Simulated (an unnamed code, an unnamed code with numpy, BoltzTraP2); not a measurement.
# KLuS2: band edges, effective masses and transport, part 2 of 3

How do electrons and holes move in KLuS2? Find the band edges, their curvature and the transport coefficients against doping.

unnamed code; DFT PBEsol, scalar-relativistic, plane waves, PAW.

So far, gap on the ground-state mesh (eV): step 2 (a first look on a coarse mesh) 2.17; step 3 (relaxing the atoms, k-mesh 9×9×9, smearing width 0.02 eV) 2.22.

## (4) Band mesh and path

A mesh of 18×18×18 points at fixed density shows where the extrema lie and feeds the interpolation.

File input.yaml:

```yaml
crystal:
  lattice:
    - [1.9744999078, 1.1399780533, 7.290333]
    - [-1.9744999078, 1.1399780533, 7.290333]
    - [0.0, -2.2799561065, 7.290333]
  atoms:
    - { symbol: K, position: [1.0, 0.0, 0.0] }
    - { symbol: Lu, position: [0.5, 0.5, 0.5] }
    - { symbol: S, position: [0.23264479, 0.23264479, 0.23264479] }
    - { symbol: S, position: [0.76735521, 0.76735521, 0.76735521] }
kpoints:
  mp_grid: { grid: [9, 9, 9] }
  band_path:
    path:
      - [[0.0, 0.0, 0.0], [0.5, 0.5, 0.5], [0.81703261, 0.18296739, 0.5]]
      - [[0.5, -0.18296739, 0.18296739], [0.5, 0.0, 0.0], [0.0, 0.0, 0.0], [0.3414837, -0.3414837, 0.0]]
      - [[0.6585163, 0.0, 0.3414837], [0.5, 0.0, 0.5], [0.0, 0.0, 0.0]]
    npoints: 8
hamiltonian:
  xc: pbesol
scf:
  occupations: { method: gaussian, width: 0.01 }
  n_extra_bands: 10
output:
  eigenvalues: true
  boltztrap: { nscf_kmesh: [18, 18, 18] }
checkpoint:
  read: start.run
  write: ck
  compress: false
  write_wavefunctions: false
  write_every: 100000
```

Launch:

```sh
> dft run input.yaml --threads 2 --pin off --max-ram 5120MiB --backend cpu --events-out ev --progress --plain --runs-dir out
```

Numbers of over 12 decimals in the logs are rounded to 6 here.

What it wrote:

```text
Warning: checkpoint.read: basis.xc_grid differs: saved 2, current 1 (points along each axis for each point of the dense box; where the key is left out runs that use forces, runs that use the stress, dielectric runs by a finite field, finite-displacement phonons, runs of phonons.displacement_patterns under a GGA or a meta-GGA, phonons by method: dfpt, dielectric runs by the response, runs on support functions, runs on [...]
Warning: checkpoint.read: basis.fft_grid_basis: the saved state records [[1, -1, 0], [0, 1, 0], [0, -1, 1]]; without it this run's FFT boxes would lie on [[1, 0, -1], [0, 1, -1], [0, 0, 1]]; this run lays them on the saved basis, on which the saved density and orbitals are stored
[...]
Crystal: 4 atoms, lattice volume = 98.458 Å³
Basis set: ecut = 420 eV, 1975 PW (Γ), FFT grids on a1−a2, a2, −a2+a3
Bands: 33, of which v1, the nominal top of the filled ones, is band 23 counted from 1 (22 counted from 0)
Symmetry: 12 space group operations
[...]
k-points: 85 of 729
[...]
SCF iter   1: F=—  HF=-17904.837166 eV  |F-HF|=—  |Δ(HF+E_count)|=         —  Δρ=1.19e-6  dr2=9.44e-10  ethr=4.48e-8  ⟨swp⟩=4.8  Hψ=27022  notcnv=0
eigensolver tolerance schedule: the retry pair's looser diagonalisation over-reported the residual by 21832.55 of it (diagonalisation noise at 0.46 of the residual, at the tolerance the schedule requests for it); recorded, not acted on — ethr = c·dr2/N_el stays at c = 1.0e-1
[...]
SCF iter   2: F=-17904.837168 eV  HF=-17904.837168 eV  |F-HF|=2.76e-10  |Δ(HF+E_count)|=   1.38e-6  Δρ=6.27e-7  dr2=2.87e-10  ethr=2.05e-12  ⟨swp⟩=8.3  Hψ=15390  notcnv=0
SCF 1 converged in 2 iterations: F = -17904.837168 eV  dr2 = 2.87e-10
[...]
NSCF: frozen V_eff on 59 k-points
[...]
SCF converged after 2 iterations
Free energy (F): -17904.837168 eV
[...]
Internal energy: -17904.837168 eV  (E = F + TS)
E sigma→0 (E₀):  -17904.837168 eV
Fermi energy:    8.089127 eV
[...]
--- Band table (eV; the first three rows and the last of 85) ---
  k-point 0: bands = [... 19 lower, 5.1919, 6.6474, 6.9777, 6.9777, 10.4142, 10.6115, 10.6115, 10.6535, ... 6 higher]
  k-point 1: bands = [... 19 lower, 5.2380, 6.3710, 6.6903, 6.8041, 10.4410, 10.6884, 10.8979, 11.1648, ... 6 higher]
  k-point 2: bands = [... 19 lower, 5.3418, 5.3723, 6.4536, 6.6020, 10.0950, 11.2198, 11.5165, 11.9059, ... 6 higher]
  k-point 84: bands = [... 19 lower, 5.2736, 6.1641, 6.4012, 6.7292, 10.3385, 10.9363, 11.0460, 11.7861, ... 6 higher]
```

Wall time 26 s (2 threads of Intel Xeon Platinum 8488C (Sapphire Rapids), shared host); peak memory 1.1 GiB.

Numbers from this step:

| Property | Result |
| --- | --- |
| free energy | -17904.8372 eV |

Electronic bands along the path, in eV, zero at the Fermi level of the run; v1 is the highest filled band, c1 the lowest empty one:

| point | v4 | v3 | v2 | v1 | c1 | c2 | c3 | c4 |
| --- | --- | --- | --- | --- | --- | --- | --- | --- |
| Γ | -2.90 | -1.44 | -1.11 | -1.11 | 2.33 | 2.52 | 2.52 | 2.56 |
| halfway | -2.88 | -1.87 | -1.17 | -1.17 | 2.56 | 2.56 | 2.56 | 2.90 |
| T | -2.85 | -2.31 | -1.22 | -1.22 | 2.56 | 2.59 | 2.59 | 3.48 |
| halfway | -2.79 | -2.63 | -2.04 | -1.65 | 2.24 | 2.42 | 3.94 | 4.13 |
| H2 | -3.51 | -2.56 | -2.50 | -2.47 | 2.57 | 3.39 | 3.78 | 5.08 |
| jump to H0 | -3.51 | -2.56 | -2.50 | -2.47 | 2.57 | 3.39 | 3.78 | 5.08 |
| halfway | -2.95 | -2.73 | -2.48 | -2.34 | 2.35 | 3.59 | 3.99 | 4.26 |
| L | -2.69 | -2.65 | -2.38 | -2.06 | 1.54 | 3.56 | 4.06 | 4.57 |
| halfway | -2.91 | -2.72 | -1.72 | -1.55 | 1.92 | 3.30 | 3.59 | 3.89 |
| Γ | -2.90 | -1.44 | -1.11 | -1.11 | 2.33 | 2.52 | 2.52 | 2.56 |
| halfway | -3.12 | -2.73 | -2.14 | -1.66 | 2.67 | 2.76 | 3.77 | 4.24 |
| S0 | -3.54 | -2.55 | -2.52 | -2.48 | 2.60 | 3.57 | 3.61 | 5.06 |
| jump to S2 | -3.54 | -2.55 | -2.52 | -2.48 | 2.60 | 3.57 | 3.61 | 5.06 |
| halfway | -2.91 | -2.70 | -2.48 | -2.15 | 1.72 | 3.75 | 3.83 | 5.01 |
| F | -2.78 | -2.72 | -2.02 | -1.98 | 1.08 | 3.64 | 4.16 | 4.50 |
| halfway | -2.85 | -2.69 | -1.76 | -1.67 | 1.89 | 3.20 | 3.55 | 4.27 |
| Γ | -2.90 | -1.44 | -1.11 | -1.11 | 2.33 | 2.52 | 2.52 | 2.56 |

On this path the gap is indirect, 2.19 eV, with the valence top at Γ and the conduction bottom at F. The least direct gap is 3.06 eV.

## (5) Curvature at the band edges

The curvature is taken from levels at small steps around each extremum, in 13 directions and at two step lengths.

input.yaml, the sections that differ from step 4:

```yaml
kpoints:
  mp_grid: { grid: [9, 9, 9] }
output:
  eigenvalues: true
  eigenstates:
    kpoints:
      - [0.0, -0.5, -0.5]
      - [0.002514011, -0.502514011, -0.5]
      - [0.001451465, -0.498548535, -0.50290293]
      - [0.00928234, -0.49071766, -0.49071766]
      - [0.002804015, -0.500751334, -0.502052682]
      - [0.000751334, -0.502804015, -0.497947318]
      - [0.00834128, -0.495214069, -0.493436394]
      - [-0.004785931, -0.50834128, -0.506563606]
      [... 98 more points cut here ...]
# crystal, hamiltonian, scf, checkpoint: as in step 4
```

What it wrote:

```text
[...]
Crystal: 4 atoms, lattice volume = 98.458 Å³
Basis set: ecut = 420 eV, 1975 PW (Γ), FFT grids on a1−a2, a2, −a2+a3
Bands: 33, of which v1, the nominal top of the filled ones, is band 23 counted from 1 (22 counted from 0)
Symmetry: 12 space group operations
[...]
k-points: 85 of 729
[...]
SCF iter   2: F=-17904.837168 eV  HF=-17904.837168 eV  |F-HF|=2.76e-10  |Δ(HF+E_count)|=   1.38e-6  Δρ=6.27e-7  dr2=2.87e-10  ethr=2.05e-12  ⟨swp⟩=8.3  Hψ=15390  notcnv=0
SCF 1 converged in 2 iterations: F = -17904.837168 eV  dr2 = 2.87e-10
[...]
SCF converged after 2 iterations
Free energy (F): -17904.837168 eV
[...]
Internal energy: -17904.837168 eV  (E = F + TS)
E sigma→0 (E₀):  -17904.837168 eV
Fermi energy:    8.089127 eV
[...]
--- Band table (eV; the first three rows and the last of 85) ---
  k-point 0: bands = [... 19 lower, 5.1919, 6.6474, 6.9777, 6.9777, 10.4142, 10.6115, 10.6115, 10.6535, ... 6 higher]
  k-point 1: bands = [... 19 lower, 5.2380, 6.3710, 6.6903, 6.8041, 10.4410, 10.6884, 10.8979, 11.1648, ... 6 higher]
  k-point 2: bands = [... 19 lower, 5.3418, 5.3723, 6.4536, 6.6020, 10.0950, 11.2198, 11.5165, 11.9059, ... 6 higher]
  k-point 84: bands = [... 19 lower, 5.2736, 6.1641, 6.4012, 6.7292, 10.3385, 10.9363, 11.0460, 11.7861, ... 6 higher]
```

It took 7.6 s on 2 threads; peak memory 0.55 GiB.

Numbers from this step:

```yaml
gap: 2.194 eV
least_direct_gap_at_the_extrema: 3.062 eV
```

Principal masses from central differences at 0.008 and 0.03 1/Å; none where several bands meet, where no mass tensor could be fitted or where the gap at the point is too small for a parabola. Band extrema:

| band | point | k1 | k2 | k3 | valleys in the zone | degeneracy | E - E_VBM (eV) | direct gap there (eV) | m1 (m_e) | m2 (m_e) | m3 (m_e) | DOS mass of one valley (m_e) | conductivity mass (m_e) | non-parabolicity (1/eV) |
| --- | --- | --- | --- | --- | --- | --- | --- | --- | --- | --- | --- | --- | --- | --- |
| conduction | F | 0 | -0.5 | -0.5 | 3 | 1 | 2.194 | 3.062 | 0.288 | 0.527 | 1.93 | 0.664 | 0.51 | - |
| valence | Γ | 0 | 0 | 0 | 1 | 2 | 0 | 3.437 | - | - | - | - | - | - |

Cartesian directions of the cell. Directional masses, by row:

| band | point | branch from the edge | offset from the edge (eV) | m along 100 (m_e) | m along 010 (m_e) | m along 001 (m_e) | m along 110 (m_e) | m along 101 (m_e) | m along 011 (m_e) | m along 111 (m_e) |
| --- | --- | --- | --- | --- | --- | --- | --- | --- | --- | --- |
| conduction | F | 1 | 0 | 0.627 | 0.352 | 0.694 | 0.879 | 1.04 | 0.549 | 1.53 |
| valence | Γ | 1 | 0 | 0.795 | 0.797 | 2.7 | 0.796 | 1.24 | 1.07 | 1.14 |
| valence | Γ | 2 | 0 | 0.214 | 0.214 | 2.7 | 0.214 | 0.396 | 0.418 | 0.301 |

The band alignment (eV, zero at the valence-band maximum):

|  | energy (eV) |
| --- | --- |
| conduction F | 2.19 |
| valence Γ | 0.00 |
| valence Γ | 0.00 |

The refined gap is 2.194 eV, 29 meV under the value on the ground-state mesh, which misses an extremum. Spin–orbit coupling is left out, and with these heavy atoms it can move the edges and change the masses.

## (6) Boltzmann transport at constant relaxation time

Boltzmann transport with one relaxation time: doping only moves the chemical potential, and τ drops out of the Seebeck and Hall coefficients.

This step: DFT PBEsol, scalar-relativistic, plane waves, PAW (unnamed code with numpy post-processing).

Numbers from this step:

| Quantity | Value |
| --- | --- |
| hole density-of-states mass at 300 K | 1.53 m_e, all valleys |
| electron density-of-states mass at 300 K | 1.41 m_e, all valleys; rough where light |
| gap used | 2.194 eV |

Rigid bands, constant relaxation time; rows that the mesh does not resolve are left out; y agrees with x. Transport, by row, the first 40 of 48 rows:

| T (K) | doping (cm^-3, + holes) | mu - E_VBM (eV) | S x (uV/K) | S z (uV/K) | sigma/tau x (1/(Ω m s)) | sigma/tau z (1/(Ω m s)) | kappa_e/tau x (W/(m K s)) | kappa_e/tau z (W/(m K s)) | S² sigma/tau x (W/(m K² s)) | S² sigma/tau z (W/(m K² s)) | R_H, B along z (cm³/C) | Lorenz number (1e-8 V²/K²) | conductivity mass (m_e) | minority/majority carriers | mean S with tau ~ 1/DOS (uV/K) |
| --- | --- | --- | --- | --- | --- | --- | --- | --- | --- | --- | --- | --- | --- | --- | --- |
| 300 | -1.00e21 | 2.436 | -45.1 | -38.3 | 5.57e19 | 3.12e19 | 3.94e14 | 2.15e14 | 1.13e11 | 4.58e10 | -0.00418 | 2.35 | 0.593 | 5.60e-43 | -23.9 |
| 300 | -3.00e20 | 2.303 | -91 | -87 | 1.75e19 | 1.07e19 | 1.15e14 | 6.88e13 | 1.45e11 | 8.11e10 | -0.014 | 2.18 | 0.555 | 3.30e-40 | -59.8 |
| 300 | -1.00e20 | 2.237 | -157.4 | -154.4 | 5.97e18 | 3.74e18 | 3.63e13 | 2.21e13 | 1.48e11 | 8.92e10 | -0.0424 | 2.01 | 0.539 | 1.20e-38 | -117.5 |
| 300 | -3.00e19 | 2.192 | -248.7 | -246 | 1.81e18 | 1.15e18 | 1.04e13 | 6.41e12 | 1.12e11 | 6.94e10 | -0.141 | 1.9 | 0.531 | 2.40e-37 | -203.4 |
| 300 | -1.00e19 | 2.159 | -339.6 | -336.9 | 6.07e17 | 3.84e17 | 3.42e12 | 2.11e12 | 7.00e10 | 4.36e10 | -0.423 | 1.87 | 0.529 | 2.50e-36 | -292.1 |
| 300 | -3.00e18 | 2.127 | -442 | -439.3 | 1.82e17 | 1.16e17 | 1.02e12 | 6.28e11 | 3.56e10 | 2.23e10 | -1.41 | 1.85 | 0.528 | 3.00e-35 | -393.7 |
| 300 | -1.00e18 | 2.098 | -536.2 | -533.6 | 6.08e16 | 3.86e16 | 3.39e11 | 2.09e11 | 1.75e10 | 1.10e10 | -4.22 | 1.85 | 0.528 | 2.70e-34 | -487.7 |
| 300 | -1.00e17 | 2.038 | -734.5 | -731.8 | 6.08e15 | 3.86e15 | 3.39e10 | 2.09e10 | 3.28e9 | 2.07e9 | -42.2 | 1.85 | 0.528 | 2.70e-32 | -685.8 |
| 300 | 1.00e17 | 0.1592 | 756.8 | 719.5 | 5.16e15 | 6.74e14 | 3.05e10 | 2.56e9 | 2.95e9 | 3.49e8 | 94.1 | 1.93 | 0.769 | 2.70e-32 | 687 |
| 300 | 1.00e18 | 0.0996 | 558.7 | 521.2 | 5.16e16 | 6.73e15 | 3.05e11 | 2.56e10 | 1.61e10 | 1.83e9 | 9.41 | 1.93 | 0.77 | 2.70e-34 | 488.9 |
| 300 | 3.00e18 | 0.0708 | 464.5 | 426.8 | 1.54e17 | 2.01e16 | 9.14e11 | 7.67e10 | 3.33e10 | 3.66e9 | 3.13 | 1.93 | 0.771 | 3.00e-35 | 395 |
| 300 | 1.00e19 | 0.0385 | 362.5 | 324.1 | 5.13e17 | 6.61e16 | 3.04e12 | 2.54e11 | 6.74e10 | 6.94e9 | 0.937 | 1.94 | 0.774 | 2.60e-36 | 294 |
| 300 | 3.00e19 | 0.0069 | 272.6 | 232.2 | 1.52e18 | 1.91e17 | 9.10e12 | 7.45e11 | 1.13e11 | 1.03e10 | 0.309 | 1.95 | 0.783 | 2.50e-37 | 206.6 |
| 300 | 1.00e20 | -0.0346 | 182.7 | 136.3 | 4.96e18 | 5.60e17 | 2.99e13 | 2.31e12 | 1.66e11 | 1.04e10 | 0.0904 | 1.97 | 0.806 | 1.50e-38 | 125.3 |
| 300 | 3.00e20 | -0.0882 | 111.8 | 56.1 | 1.44e19 | 1.19e18 | 8.54e13 | 5.97e12 | 1.80e11 | 3.75e9 | 0.0286 | 1.96 | 0.844 | 6.40e-40 | 76.5 |
| 300 | 1.00e21 | -0.196 | 38.3 | 61.7 | 4.20e19 | 1.64e18 | 2.66e14 | 2.42e13 | 6.14e10 | 6.23e9 | 0.00835 | 2.17 | 0.988 | 2.90e-42 | 16.7 |
| 600 | -1.00e21 | 2.426 | -87.2 | -71.7 | 5.49e19 | 2.96e19 | 7.32e14 | 3.50e14 | 4.18e11 | 1.52e11 | -0.00415 | 2.17 | 0.606 | 6.60e-22 | -48.5 |
| 600 | -3.00e20 | 2.282 | -157.8 | -147.7 | 1.72e19 | 1.01e19 | 2.10e14 | 1.11e14 | 4.27e11 | 2.21e11 | -0.014 | 1.99 | 0.57 | 3.60e-20 | -112.9 |
| 600 | -1.00e20 | 2.198 | -239.9 | -231.3 | 5.81e18 | 3.51e18 | 6.77e13 | 3.68e13 | 3.34e11 | 1.88e11 | -0.0421 | 1.9 | 0.558 | 5.40e-19 | -190.7 |
| 600 | -3.00e19 | 2.126 | -338.7 | -330.7 | 1.76e18 | 1.07e18 | 2.00e13 | 1.10e13 | 2.01e11 | 1.17e11 | -0.141 | 1.85 | 0.554 | 7.30e-18 | -287.5 |
| 600 | -1.00e19 | 2.066 | -431.9 | -424.1 | 5.86e17 | 3.58e17 | 6.63e12 | 3.65e12 | 1.09e11 | 6.44e10 | -0.422 | 1.84 | 0.552 | 7.00e-17 | -380.1 |
| 600 | -3.00e18 | 2.003 | -535.2 | -527.4 | 1.76e17 | 1.08e17 | 1.99e12 | 1.09e12 | 5.04e10 | 2.99e10 | -1.41 | 1.84 | 0.552 | 7.90e-16 | -483.1 |
| 600 | -1.00e18 | 1.946 | -629.7 | -621.9 | 5.87e16 | 3.59e16 | 6.61e11 | 3.64e11 | 2.33e10 | 1.39e10 | -4.22 | 1.84 | 0.552 | 7.10e-15 | -577.5 |
| 600 | -1.00e17 | 1.827 | -828.1 | -820.3 | 5.87e15 | 3.59e15 | 6.61e10 | 3.64e10 | 4.02e9 | 2.41e9 | -42.2 | 1.83 | 0.552 | 7.20e-13 | -775.9 |
| 600 | 1.00e17 | 0.3807 | 849.1 | 824.6 | 4.63e15 | 4.33e14 | 4.42e10 | 6.61e9 | 3.34e9 | 2.95e8 | 90 | 1.63 | 0.872 | 7.20e-13 | 791.1 |
| 600 | 1.00e18 | 0.2616 | 650.8 | 626.3 | 4.63e16 | 4.33e15 | 4.41e11 | 6.61e10 | 1.96e10 | 1.70e9 | 9 | 1.63 | 0.873 | 7.10e-15 | 592.8 |
| 600 | 3.00e18 | 0.2046 | 556.2 | 531.9 | 1.39e17 | 1.30e16 | 1.32e12 | 1.98e11 | 4.29e10 | 3.66e9 | 3 | 1.63 | 0.873 | 7.90e-16 | 498.4 |
| 600 | 1.00e19 | 0.1416 | 452.8 | 429 | 4.62e17 | 4.29e16 | 4.41e12 | 6.64e11 | 9.47e10 | 7.89e9 | 0.899 | 1.64 | 0.875 | 7.00e-17 | 395.4 |
| 600 | 3.00e19 | 0.0829 | 359.1 | 336.7 | 1.38e18 | 1.26e17 | 1.32e13 | 2.01e12 | 1.78e11 | 1.43e10 | 0.299 | 1.64 | 0.879 | 7.50e-18 | 303 |
| 600 | 1.00e20 | 0.014 | 258.4 | 241.9 | 4.53e18 | 3.92e17 | 4.37e13 | 6.91e12 | 3.03e11 | 2.29e10 | 0.089 | 1.66 | 0.894 | 5.90e-19 | 206.2 |
| 600 | 3.00e20 | -0.0608 | 170.4 | 177.2 | 1.31e19 | 9.99e17 | 1.30e14 | 2.22e13 | 3.80e11 | 3.14e10 | 0.0293 | 1.73 | 0.934 | 4.70e-20 | 126 |
| 600 | 1.00e21 | -0.1784 | 84.8 | 193.9 | 3.69e19 | 2.94e18 | 4.37e14 | 6.77e13 | 2.65e11 | 1.10e11 | 0.009 | 2.05 | 1.1 | 1.40e-21 | 39.4 |
| 900 | -1.00e21 | 2.408 | -123.6 | -97.9 | 5.38e19 | 2.74e19 | 1.02e15 | 4.09e14 | 8.22e11 | 2.62e11 | -0.00412 | 2.01 | 0.626 | 1.10e-14 | -74.1 |
| 900 | -3.00e20 | 2.247 | -205.7 | -186.7 | 1.68e19 | 9.36e18 | 2.97e14 | 1.32e14 | 7.09e11 | 3.26e11 | -0.0139 | 1.88 | 0.591 | 2.90e-13 | -152.4 |
| 900 | -1.00e20 | 2.14 | -293 | -275.9 | 5.66e18 | 3.24e18 | 9.75e13 | 4.45e13 | 4.85e11 | 2.46e11 | -0.0419 | 1.83 | 0.581 | 3.40e-12 | -237.6 |
| 900 | -3.00e19 | 2.039 | -393.9 | -377.6 | 1.70e18 | 9.84e17 | 2.90e13 | 1.34e13 | 2.65e11 | 1.40e11 | -0.14 | 1.81 | 0.577 | 4.20e-11 | -337.7 |
| 900 | -1.00e19 | 1.952 | -487.8 | -471.7 | 5.69e17 | 3.29e17 | 9.66e12 | 4.46e12 | 1.35e11 | 7.32e10 | -0.419 | 1.8 | 0.576 | 3.90e-10 | -431.3 |
| 900 | -3.00e18 | 1.857 | -591.3 | -575.2 | 1.71e17 | 9.89e16 | 2.90e12 | 1.34e12 | 5.97e10 | 3.27e10 | -1.4 | 1.8 | 0.576 | 4.30e-9 | -534.7 |
| 900 | -1.00e18 | 1.772 | -685.9 | -669.8 | 5.69e16 | 3.30e16 | 9.65e11 | 4.46e11 | 2.68e10 | 1.48e10 | -4.19 | 1.8 | 0.576 | 3.90e-8 | -629.2 |
| 900 | -1.00e17 | 1.593 | -884.2 | -868.2 | 5.70e15 | 3.30e15 | 9.66e10 | 4.46e10 | 4.45e9 | 2.49e9 | -41.9 | 1.8 | 0.576 | 3.90e-6 | -827.6 |

Mean of the diagonal. Seebeck coefficient against p-type doping:

| p-type doping (cm^-3) | 300 K (μV/K) | 600 K (μV/K) | 900 K (μV/K) |
| --- | --- | --- | --- |
| 1.0e17 | 744 | 841 | 916 |
| 1.0e18 | 546 | 643 | 717 |
| 3.0e18 | 452 | 548 | 623 |
| 1.0e19 | 350 | 445 | 519 |
| 3.0e19 | 259 | 352 | 426 |
| 1.0e20 | 167 | 253 | 326 |
| 3.0e20 | 93.2 | 173 | 241 |
| 1.0e21 | 46.1 | 121 | 163 |

The density of states has structure finer than the step of the table below, so its rows give means over 0.1 eV, whole bins alone (the curve runs from -1.5 to 3.68 eV). Peaks (eV: height): -1.40: 5.34, -0.94: 5.33, -0.54: 4.22.

Density of states against energy, zero at the valence-band maximum; means over each step:

| energy (eV) | density of states (states/eV/cell) |
| --- | --- |
| -1.4 | 4.01 |
| -1.3 | 2.59 |
| -1.2 | 3.54 |
| -1.1 | 3.89 |
| -1.0 | 4.66 |
| -0.9 | 4.99 |
| -0.8 | 3.81 |
| -0.7 | 3.01 |
| -0.6 | 3.41 |
| -0.5 | 3.31 |
| -0.4 | 2.24 |
| -0.3 | 1.61 |
| -0.2 | 0.733 |
| -0.1 | 0.550 |
| 0.0 | 0.0950 |
| 0.1 | 0 |
| 0.2 | 0 |
| 0.3 | 0 |
| 0.4 | 0 |
| 0.5 | 0 |
| 0.6 | 0 |
| 0.7 | 0 |
| 0.8 | 0 |
| 0.9 | 0 |
| 1.0 | 0 |
| 1.1 | 0 |
| 1.2 | 0 |
| 1.3 | 0 |
| 1.4 | 0 |
| 1.5 | 0 |
| 1.6 | 0 |
| 1.7 | 0 |
| 1.8 | 0 |
| 1.9 | 0 |
| 2.0 | 0 |
| 2.1 | 0 |
| 2.2 | 0.101 |
| 2.3 | 0.381 |
| 2.4 | 0.576 |
| 2.5 | 0.758 |
| 2.6 | 0.999 |
| 2.7 | 1.27 |
| 2.8 | 1.33 |
| 2.9 | 1.38 |
| 3.0 | 1.42 |
| 3.1 | 1.49 |
| 3.2 | 1.57 |
| 3.3 | 1.79 |
| 3.4 | 1.96 |
| 3.5 | 1.95 |
| 3.6 | 1.83 |

Settings: bands on 18×18×18 points, 3231 star functions (5 a point), sums on 120×120×120; no shift of the gap.

The thermal density-of-states mass of electrons, 1.4 mₑ, agrees with 1.4 mₑ from the curvature and the valley count.

(Continued in part 3 of 3.)

[Launcher and loader lines and one remark on files are left out of these logs.]

[Logs are printed without paths, hosts, clocks, repeated set-up lines and the standing remarks that a program may print on its own settings, such as how far it seeks lower states.]

[Hosts, paths, dates, database ids (printed as entryN), source tags and the programs' standing remarks are cut or masked in the printed files.]
